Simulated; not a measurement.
# Si3N4 (P6_3/m): V_N, q = +1

How does the lattice of Si3N4 (P6_3/m) respond to V_N at charge +1, and which states lie at the filling edge? The model is a cell of 126 host atoms with 1 N taken out.

Program: an electronic-structure code. Level of theory: plane-wave PAW DFT, PBEsol and HSE06; relaxation and single points of a defect supercell at fixed charge in a uniform background. Results are calculated unless marked as measured.

**1. Set-up**

The cell holds 125 atoms: 54 Si and 71 N. Cell: a = 13.206 Å, b = 13.206 Å, c = 8.731 Å, α = 90.0°, β = 90.0°, γ = 120.0°. It derives from Si3N4 (space group P6_3/m). Nearest the centre at fractional (0.576, 0.453, 0.583): Si59 at 1.74 Å, Si100 at 1.74 Å, Si56 at 1.74 Å, N62 at 2.78 Å, N81 at 2.82 Å, N122 at 2.82 Å, N74 at 2.82 Å, N115 at 2.82 Å. The cell carries charge +1.

Screening for the image-charge correction: ε∞ = (4.29, 4.29, 4.37), ε0 = (8.29, 8.29, 8.24), computed on the host (DFPT, PBEsol).

The cell's shortest repeat is 8.7 Å.

**2. Relaxation, PBEsol**

Each atom starts 0.04 Å or so off its site in a random direction: a symmetric start keeps its symmetry, and would miss off-centre moves and Jahn–Teller distortions. Forces are taken at one point at (¼, ¼, ¼). The cell holds 1 electron fewer than the neutral one, with a uniform background that keeps it neutral on the whole.

qp1.relax/input.yaml reads:

```yaml
crystal:
  lattice:
    - [11.43668587, 6.60297367, 0.0]
    - [-11.43668587, 6.60297367, 0.0]
    - [0.0, 0.0, 2.91025578]
  atoms:
    - { symbol: Si, position: [0.0195, 0.806555, 0.75] }
    - { symbol: Si, position: [0.352834, 0.473222, 0.75] }
    - { symbol: Si, position: [0.686167, 0.139889, 0.75] }
    - { symbol: Si, position: [0.212945, 0.0195, 0.25] }
    - { symbol: Si, position: [0.546278, 0.686167, 0.25] }
    - { symbol: Si, position: [0.879612, 0.352834, 0.25] }
    - { symbol: Si, position: [0.139889, 0.453722, 0.25] }
    - { symbol: Si, position: [0.473222, 0.120388, 0.25] }
    - { symbol: Si, position: [0.806555, 0.787055, 0.25] }
    - { symbol: Si, position: [0.193445, 0.212945, 0.75] }
    - { symbol: Si, position: [0.526778, 0.879612, 0.75] }
    - { symbol: Si, position: [0.860111, 0.546278, 0.75] }
    - { symbol: Si, position: [0.120388, 0.647166, 0.75] }
    - { symbol: Si, position: [0.453722, 0.313833, 0.75] }
    - { symbol: Si, position: [0.787055, 0.9805, 0.75] }
    - { symbol: Si, position: [0.313833, 0.860111, 0.25] }
    - { symbol: Si, position: [0.647166, 0.526778, 0.25] }
    - { symbol: Si, position: [0.9805, 0.193445, 0.25] }
    - { symbol: "N", position: [0.0, 0.666667, 0.75] }
    - { symbol: "N", position: [0.333333, 0.333333, 0.75] }
    - { symbol: "N", position: [0.666667, 0.0, 0.75] }
    - { symbol: "N", position: [0.0, 0.333333, 0.25] }
    - { symbol: "N", position: [0.333333, 0.0, 0.25] }
    - { symbol: "N", position: [0.666667, 0.666667, 0.25] }
    - { symbol: "N", position: [0.213458, 0.456533, 0.75] }
    - { symbol: "N", position: [0.546792, 0.123199, 0.75] }
    - { symbol: "N", position: [0.880125, 0.789866, 0.75] }
    - { symbol: "N", position: [0.090259, 0.880125, 0.25] }
    - { symbol: "N", position: [0.423592, 0.546792, 0.25] }
    - { symbol: "N", position: [0.756926, 0.213458, 0.25] }
    - { symbol: "N", position: [0.123199, 0.576408, 0.25] }
    - { symbol: "N", position: [0.456533, 0.243074, 0.25] }
    - { symbol: "N", position: [0.789866, 0.909741, 0.25] }
    - { symbol: "N", position: [0.210134, 0.090259, 0.75] }
    - { symbol: "N", position: [0.543467, 0.756926, 0.75] }
    - { symbol: "N", position: [0.876801, 0.423592, 0.75] }
    - { symbol: "N", position: [0.119875, 0.210134, 0.25] }
    - { symbol: "N", position: [0.453208, 0.876801, 0.25] }
    - { symbol: "N", position: [0.786542, 0.543467, 0.25] }
    - { symbol: "N", position: [0.243074, 0.786542, 0.75] }
    - { symbol: "N", position: [0.576408, 0.453208, 0.75] }
    - { symbol: "N", position: [0.909741, 0.119875, 0.75] }
  supercell: [1, 1, 3]
  defects: [{ vacancy: 82 }]
total_charge: 1
basis:
  ecutwfc: 420
  xc_grid: 2
hamiltonian:
  xc: pbesol
  pseudopotentials: { kind: paw, paw: { folder: soft_1 }, xc_functional: pbe }
kpoints:
  mp_grid: { grid: [1, 1, 1], shift: [0.25, 0.25, 0.25] }
scf:
  occupations: { method: fixed }
  max_iter: 80
output:
  forces: true
  charged_corrections:
    epsilon: [4.29, 4.29, 4.37]
    static_epsilon: [8.29, 8.29, 8.24]
    defect_position: [0.576408, 0.453209, 0.583333]
relax:
  f_tol: 0.015
  max_steps: 60
  random_displacement: { amplitude: 0.04, seed: 7437 }
checkpoint:
  write: "../qp1.relax.run"
  compress: false
  write_wavefunctions: true
  write_every: 100000
```

Started as:

```bash
dft run input.yaml --threads 32 --pin off --max-ram 84787MiB --backend cuda --events-out ev --progress --plain --runs-dir out --max-vram 78GiB
```

Numbers of over 12 decimals in the logs are rounded to 6 here.

Log:

```text
[... repeated set-up lines and file paths are left out, and long positions are rounded to six places ...]
Engine: dft, aarch64-unknown-linux-gnu
Pseudopotentials: kind: paw
Pseudopotential: Si, paw, valence charge 4, recommended cutoff 420 eV (normal), soft_1/Si.paw
Pseudopotential: N, paw, valence charge 5, recommended cutoff 420 eV (normal), soft_1/N.paw
Functional definition: PBEsol
  exchange = pbesol_x
  correlation = pbesol_c
[...]
Crystal: 125 atoms, lattice volume = 1318.628 Å³
Basis set: ecut = 420 eV, 25805 PW (Γ), exchange–correlation on 180×180×120 points (8 copies of the dense FFT grid, shifted against one another)
Bands: 410, of which v1, the nominal top of the filled ones, is band 285 counted from 1 (284 counted from 0)
Symmetry: 1 space group operations
k-points: 1
Non-local potential: Si, projectors of the file, l = 0: 2, l = 1: 2, l = 2: 1
Non-local potential: N, projectors of the file, l = 0: 2, l = 1: 2, l = 2: 1
PAW form: soft (Blöchl's): semilocal exchange-correlation on the pseudo side does not see the compensation charge
PAW frozen core: Si, regenerated for the run's functional, and the local potential with it (the file was generated under x = pbe(κ = 0.804, μ = 0.219515), c = pbe(β = 0.066725))
PAW frozen core: N, regenerated for the run's functional, and the local potential with it (the file was generated under x = pbe(κ = 0.804, μ = 0.219515), c = pbe(β = 0.066725))
PAW one-centre angular grid: Si, 110 points (default); XC on 64 Gauss nodes
PAW one-centre angular grid: N, 110 points (default); XC on 64 Gauss nodes
Initial density: superposition of atomic densities (chi_scale 0.1, normalization cell, long waves kept (reshape's long-wave potential 0.16 eV rms))
Initial wavefunctions: pseudopotential atomic-orbital guess
[...]
Functional: x = pbesol(κ = 0.804, μ = 0.123457), c = pbesol(β = 0.046)
SCF iter   1: F=—  HF=-60684.852171 eV  |Δ(HF+E_count)|=         —  Δρ=1.49e-1  dr2=3.08e2  Hψ=1627
preconditioner: auto → Resta (q_TF=auto, 2.372 Å⁻¹)  ε∞=3.5  [insulator: Δε(μ)=3.769 eV  Ē_g=15.315 eV  n_scr=282 (ndim 8)  ℏωp=24.4 eV  f_vac=0.010  ε∞_Penn≈3.5]
SCF iter   2: F=—  HF=-60591.258912 eV  |Δ(HF+E_count)|=    9.36e1  Δρ=4.83e-2  dr2=1.74e1  Hψ=927
[...]
SCF iter   9: F=-60587.453892 eV  HF=-60587.453887 eV  |Δ(HF+E_count)|=   5.24e-5  Δρ=1.63e-5  dr2=4.64e-6  Hψ=1551
SCF 1 converged in 9 iterations: F = -60587.453892 eV  dr2 = 4.64e-6
  greatest PAW one-centre occupation: 0.797 electrons in one spin orbital (limit 2), on the N atom at site 18 (counted from 0), in its partial waves of l = 0
relax step   1: F+E_penalty+E_count = -60587.45389234 eV  Δ(F+E_penalty+E_count) = +0.000e0 eV  max|allowed force component| = 2.970e0 eV/Å  Δτ_max = 0.0000 Å  (9 SCF iters, dr2 threshold 5.63e-6 eV, accepted)
[... the SCF cycles and remarks between the steps are left out from here to the last step ...]
relax step   2: F+E_penalty+E_count = -60589.37561131 eV  Δ(F+E_penalty+E_count) = -1.922e0 eV  max|allowed force component| = 1.624e0 eV/Å  Δτ_max = 0.0432 Å  (5 SCF iters, dr2 threshold 1.00e-4 eV, accepted)
relax step   3: F+E_penalty+E_count = -60590.34474870 eV  Δ(F+E_penalty+E_count) = -9.691e-1 eV  max|allowed force component| = 1.481e-1 eV/Å  Δτ_max = 0.0402 Å  (5 SCF iters, dr2 threshold 1.00e-4 eV, accepted)
relax step   4: F+E_penalty+E_count = -60590.35175901 eV  Δ(F+E_penalty+E_count) = -7.010e-3 eV  max|allowed force component| = 6.191e-2 eV/Å  Δτ_max = 0.0205 Å  (5 SCF iters, dr2 threshold 1.37e-6 eV, accepted)
relax step   5: F+E_penalty+E_count = -60590.35103873 eV  Δ(F+E_penalty+E_count) = +7.203e-4 eV  max|allowed force component| = 1.563e-1 eV/Å  Δτ_max = 0.0401 Å  (7 SCF iters, dr2 threshold 2.40e-7 eV, rejected (line search))
relax step   6: F+E_penalty+E_count = -60590.35366916 eV  Δ(F+E_penalty+E_count) = -1.910e-3 eV  max|allowed force component| = 2.938e-2 eV/Å  Δτ_max = 0.0195 Å  (7 SCF iters, accepted)
[...]
SCF iter   1: F=—  HF=-60590.354702 eV  |Δ(HF+E_count)|=         —  Δρ=3.34e-4  dr2=1.66e-3  Hψ=787
[...]
SCF iter   2: F=—  HF=-60590.354312 eV  |Δ(HF+E_count)|=   3.90e-4  Δρ=1.72e-4  dr2=3.16e-4  Hψ=654
SCF iter   3: F=—  HF=-60590.354252 eV  |Δ(HF+E_count)|=   5.96e-5  Δρ=4.93e-5  dr2=2.79e-5  Hψ=502
SCF iter   4: F=—  HF=-60590.353859 eV  |Δ(HF+E_count)|=   3.93e-4  Δρ=1.56e-5  dr2=2.92e-6  Hψ=575
SCF iter   5: F=—  HF=-60590.353859 eV  |Δ(HF+E_count)|=   1.16e-8  Δρ=3.42e-6  dr2=1.84e-7  Hψ=573
SCF iter   6: F=-60590.353859 eV  HF=-60590.353859 eV  |Δ(HF+E_count)|=   7.01e-8  Δρ=1.56e-6  dr2=3.46e-8  Hψ=1236
SCF 7 converged in 6 iterations: F = -60590.353859 eV  dr2 = 3.46e-8
relax step   7: F+E_penalty+E_count = -60590.35385878 eV  Δ(F+E_penalty+E_count) = -1.896e-4 eV  max|allowed force component| = 1.029e-2 eV/Å  Δτ_max = 0.0175 Å  (6 SCF iters, accepted)
[...]
NSCF: frozen V_eff on 1 k-points
the band table was solved once a step of the walk had ended and its energy, with any forces and stress, was formed, with the checks that follow a solve (3017 applications of the Hamiltonian). They found nothing against the state; [...]
SCF converged after 6 iterations
Free energy (F): -60590.353859 eV
Harris-Foulkes:  -60590.353859 eV  (|F-HF|=4.18e-9)
Internal energy: -60590.353859 eV  (E = F + TS)
E sigma→0 (E₀):  -60590.353859 eV
Fermi energy:    7.840767 eV
--- Per-component energies (eV) ---
  E_band       = 445.661186
  E_kinetic    = 11791.165697
  E_local      = -18286.202340  (includes V_loc(G=0)·N_el)
  E_nonlocal   = 3632.690923
  E_hartree    = 6460.057021
  E_xc         = -7299.942417
  E_vxc        = -8037.110200  (∫ρ·V_xc dr)
  E_paw        = -35669.206914  (= ΣΔE_a)
  E_vpaw       = -1575.062571  (= ΣTr[D̂ρ^β])
  E_aug_tail   = 0.063571  (compensation charges beyond the density's cutoff)
  E_ewald      = -21222.678693
  E_core_change = 3.699294  (= ΣΔE_core)
  E_smearing   = -0.000000  (= −TS)
  E_closure    = 0.000000  (closes the sum)
  E_deformation_potential = 16.194943  (in the stress; not in F)
  Σ components = -60590.353859   (vs F -60590.353859, Δ=0.00e0)
--- Forces (eV/Å), atoms counted from 1 ---
  atom   1  Si    -0.00299079     0.00079114    -0.00118290
  atom   2  Si    -0.00090315     0.00565200     0.00224362
  [... 4 atoms left out ...]
  [... 119 more lines of this table ...]
  max |Σ_I F_I| component: 6.04e-6 eV/Å
--- Charged-cell corrections in eV (Makov–Payne, q = +1.000 e, ε = [8.290, 8.290, 8.240]) ---
  F (periodic)     = -60590.353859  (uncorrected; the corrections below are reported, never added to it)
  E_corr1          = +0.218410  (monopole, q²α_M/2ε̄L, of the cell on which ε is isotropic)
  F Makov-Payne    = -60590.135449  (F + E_corr1; no measured alignment; for a localised charge, not one spread in a band: unchecked)
  no potential alignment in this run, which stands beside a crystal: run the host's input off dft write-host-input, and read the two finished runs by dft place-levels (neither reads a slab, a wire or a sheet, whose cell leaves a vacuum)
--- Band table (eV) ---
  k-point 0: bands = ["-9.8697", "-9.7141", "-9.6698", "-9.2449", "-9.1840", "-9.1596", "-9.0829", "-9.0420", "-8.8985", "-8.7867", [... rest cut ...]
--- Relaxed structure (7 steps of the walk, 6 accepted, 0 SCFs on fresh bases) ---
  F+E_penalty+E_count = -60590.35385878 eV   max|allowed force component| = 1.029e-2 eV/Å
  atoms:
    - { symbol: Si, position: [0.019049, 0.806385, 0.250182] }
    - { symbol: Si, position: [0.352937, 0.472995, 0.249836] }
    [... 4 atoms left out ...]
  [... 119 more lines of this table ...]
```

The job ended after 9.3 s (1 × NVIDIA GB200 with 32 threads of Arm Neoverse V2, shared host; peak memory 1.5 GiB).

Step by step:

| step | energy less that of the first step (eV) | largest force component (eV/Å) |
| --- | --- | --- |
| 1 | 0.0000 | 2.9704 |
| 2 | -1.9217 | 1.6241 |
| 3 | -2.8909 | 0.1481 |
| 4 | -2.8979 | 0.0619 |
| 5 | -2.8971 | 0.1563 |
| 6 | -2.8998 | 0.0294 |
| 7 | -2.9000 | 0.0103 |

Relaxation step 5 was tried and not accepted.

The atoms that moved most (Å, from the sites as typed, ahead of the random displacement):

| atom | dx | dy | dz | length |
| --- | --- | --- | --- | --- |
| Si56 | 0.004 | -0.087 | 0.000 | 0.087 |
| N115 | 0.019 | 0.048 | -0.008 | 0.053 |
| N74 | 0.019 | 0.048 | 0.008 | 0.052 |
| N81 | 0.008 | -0.044 | 0.020 | 0.049 |
| N122 | 0.007 | -0.043 | -0.020 | 0.048 |
| N76 | 0.010 | 0.037 | 0.000 | 0.038 |
| Si44 | -0.028 | 0.011 | 0.000 | 0.030 |
| N62 | -0.008 | 0.028 | 0.000 | 0.029 |

The largest force component ends at 0.0103 eV/Å, within the tolerance of 0.015 eV/Å. The energy fell by 2.90 eV, counted from the randomly displaced start.

Neighbours of the ideal centre at the end:

| atom | distance (Å) |
| --- | --- |
| Si100 | 1.727 |
| Si59 | 1.727 |
| Si56 | 1.827 |
| N62 | 2.759 |
| N81 | 2.780 |
| N122 | 2.780 |
| N74 | 2.782 |
| N115 | 2.782 |
| N107 | 2.834 |
| N66 | 2.834 |

**3. Single point on the relaxed structure, HSE06**

Exact exchange opens the gap and lessens the self-interaction that spreads bound carriers; this run is a single point, since a relaxation would cost many times more.

qp1.xdefault/input.yaml reads:

```yaml
crystal:
  checkpoint: "../qp1.relax.run"
  host: checkpoint
total_charge: 1
basis:
  ecutwfc: 420
  xc_grid: 2
hamiltonian:
  xc: hse06
  pseudopotentials: { kind: paw, paw: { folder: soft_1 } }
kpoints:
  mp_grid: { grid: [1, 1, 1], shift: [0.25, 0.25, 0.25] }
scf:
  occupations: { method: fixed }
  max_iter: 80
  exx: {}
output:
  forces: true
  charged_corrections:
    epsilon: [4.29, 4.29, 4.37]
    static_epsilon: [8.29, 8.29, 8.24]
    defect_position: [0.576408, 0.453209, 0.583333]
  eigenvalues: true
checkpoint:
  write: "../qp1.xdefault.run"
  compress: false
  write_wavefunctions: false
  write_every: 100000
```

Log:

```text
[...]
Warning: kpoints.mp_grid.shift: disabling space-group detection — at a shift other than 0 and half a step a hybrid functional's run that is held to the crystal's symmetry can end above its lowest state, and by default nothing tells of it, so the full k-mesh [...]
crystal.checkpoint: the structure is that of <dir>, a `relax` run, at its step 7: its result, under pbesol at a charge of 1 e; 125 atoms read, 0 with a starting moment; this deck's functional is hse06; no density is read with it (checkpoint.read); [...]
exact exchange: scf.exx.singularity resolves to wigner_seitz, which cuts the screened interaction at the faces of the exchange supercell's Wigner-Seitz cell, so that each pair interacts once, at the shortest of its separations (the periodic images that this [...]
[...]
davidson cushion auto → on  (no smearing: the cushion is to keep the highest requested band from converging to the state above it; pin scf.eigensolver.cushion to override)
[...]
Crystal: 125 atoms, lattice volume = 1318.628 Å³
Basis set: ecut = 420 eV, 25805 PW (Γ), exchange–correlation on 180×180×120 points (8 copies of the dense FFT grid, shifted against one another)
Bands: 410, of which v1, the nominal top of the filled ones, is band 285 counted from 1 (284 counted from 0)
[... 1 set-up line as in the run before ...]
k-points: 1
[...]
SCF iter   1: F=—  HF=-61840.780697 eV  |Δ(HF+E_count)|=         —  Δρ=1.56e-1  dr2=3.39e2  Hψ=1538
[...]
SCF iter   2: F=—  HF=-61746.039716 eV  |Δ(HF+E_count)|=    9.47e1  Δρ=7.10e-2  dr2=3.70e1  Hψ=1191
[...]
SCF iter   9: F=-61737.021624 eV  HF=-61737.021690 eV  |Δ(HF+E_count)|=   6.04e-4  Δρ=1.06e-4  dr2=1.17e-4  Hψ=970
SCF 1 stopped early in 9 iterations: F = -61737.021624 eV  dr2 = 1.17e-4
[...]
Exchange kernel: α = 0.2500, screened, ω = 0.2079 Å⁻¹, Wigner–Seitz truncation, v(0) = 933.9213 eV·Å³, q-mesh 1×1×1, nearest image of the exchange supercell L = 8.73 Å, pair-density grid 64×64×45, without the augmentation charges, whose exchange is taken in [...]
Frozen-core exchange: fock
SCF iter   1: F=—  HF=-61766.420137 eV  |Δ(HF+E_count)|=         —  Δρ=6.77e-3  dr2=3.82e-1  Hψ=3035
SCF iter   2: F=—  HF=-61766.278178 eV  |Δ(HF+E_count)|=   1.42e-1  Δρ=2.65e-3  dr2=8.25e-2  Hψ=1943
[...]
SCF iter   7: F=-61766.453405 eV  HF=-61766.453422 eV  |Δ(HF+E_count)|=   4.38e-4  Δρ=4.35e-5  dr2=3.62e-5  Hψ=1175
SCF 2 stopped early in 7 iterations: F = -61766.453405 eV  dr2 = 3.62e-5
  Residual-converged pass: ⟨swp⟩=4.0  Hψ=1347  notcnv=0  max |occ|·‖R‖ = 5.6e-6 eV (tolerance 6.7e-6 eV)  dr2=3.47e-5  dr2_onsite=7.81e-7  max |Δocc| = 0.0e0
hybrid outer 1: dexx = +2.116e-1 eV, tail = 1.75e-4 eV
[...]
SCF iter   1: F=—  HF=-61766.450823 eV  |Δ(HF+E_count)|=         —  Δρ=4.30e-5  dr2=2.59e-5  Hψ=998
[...]
SCF iter   2: F=—  HF=-61766.450819 eV  |Δ(HF+E_count)|=   4.39e-6  Δρ=1.19e-5  dr2=1.22e-6  Hψ=1253
[...]
SCF iter   5: F=-61766.450820 eV  HF=-61766.450820 eV  |Δ(HF+E_count)|=   1.87e-8  Δρ=8.74e-7  dr2=1.10e-8  Hψ=1134
SCF 3 converged in 5 iterations: F = -61766.450820 eV  dr2 = 1.10e-8
[...]
hybrid outer 2: dexx = +1.590e-6 eV, tail = 3.37e-8 eV, Δε = 1.31e-3 eV (about 2.35e-5 eV left of the loop's levels), ΔF = 3.51e-3 eV/Å (tail 3.03e-4)
hybrid SCF converged: 2 outer / 12 inner (+9 warm-up), last move |dexx| = 1.59e-6 eV, tail = 3.37e-8 eV
Stability not checked: this state was not tested for a lower state beside it, because the functional holds exact exchange (a hybrid, or Hartree-Fock), whose exchange loop this test does not read (fock_operator; see scf.lower_state_search)
Free energy (F): -61766.450820 eV
[...]
Internal energy: -61766.450820 eV  (E = F + TS)
E sigma→0 (E₀):  -61766.450820 eV
Fermi energy:    7.004004 eV
[...]
--- Forces (eV/Å), atoms counted from 1 ---
  atom   1  Si    -0.03768674    -0.03165632    -0.00553172
  atom   2  Si    -0.05096684    -0.01962408    -0.00051816
  [... 4 atoms left out ...]
  [... 119 more lines of this table ...]
  max |Σ_I F_I| component: 2.81e-4 eV/Å
[...]
F Makov-Payne    = n/a  (the rows are of the electrons' constant alone; dft place-levels tells what screens the charge)
[...]
--- Band table (eV) ---
[...]
```

Run time: 11 s. Hardware: 1 × NVIDIA GB200 with 32 threads; peak memory 3.3 GiB.

Under HSE06 at one point at (¼, ¼, ¼) the largest force component on this structure is 0.30 eV/Å, so it isn't at rest in these settings. Filled and empty levels lie 3.80 eV apart, against 2.53 eV under PBEsol at the same k-points.

**4. Summary of results**

| Quantity | Value |
| --- | --- |
| charge | +1 |
| total moment | none, the run has no spin polarisation |
| energy gained in the first finished relaxation of this state as set up | 2.90 eV, from the randomly displaced start |
| largest displacement from the ideal sites (PBEsol) | 0.09 Å |
| atoms nearest to the centre (PBEsol) | Si 1.73, Si 1.73, Si 1.83, N 2.76, N 2.78, N 2.78, N 2.78, N 2.78, N 2.83, N 2.83 Å |

**Reading.** At charge +1 the cell relaxes by 2.90 eV from its start (a figure that depends in part on that start) in its first finished relaxation; after the last one (PBEsol) atoms stand up to 0.09 Å from the ideal sites. The energy fell by 2.900 eV from the randomly displaced start; against the sites as typed, Si56 ends farthest off, by 0.09 Å. The character of the states at the filling edge was not obtained, because no run with that analysis finished for this charge. Keep in mind: one k-point off the zone centre stands for the whole zone; the images are only 8.7 Å apart; the structures are those of PBEsol; force components of up to 0.30 eV/Å remain in a run at the final settings.

[Logs are printed without paths, hosts, clocks, repeated set-up lines and the standing remarks that a program may print on its own settings, such as how far it seeks lower states.]

[Hosts, paths, dates, database ids (printed as entryN), source tags and the programs' standing remarks are cut or masked in the printed files.]

[A defect's name tells the site on which it was built; relaxed atoms can leave that site.]

[For some hosts the program warned that the k-mesh of the response run may be too coarse for force constants and the static dielectric constant; such warnings are not shown here.]
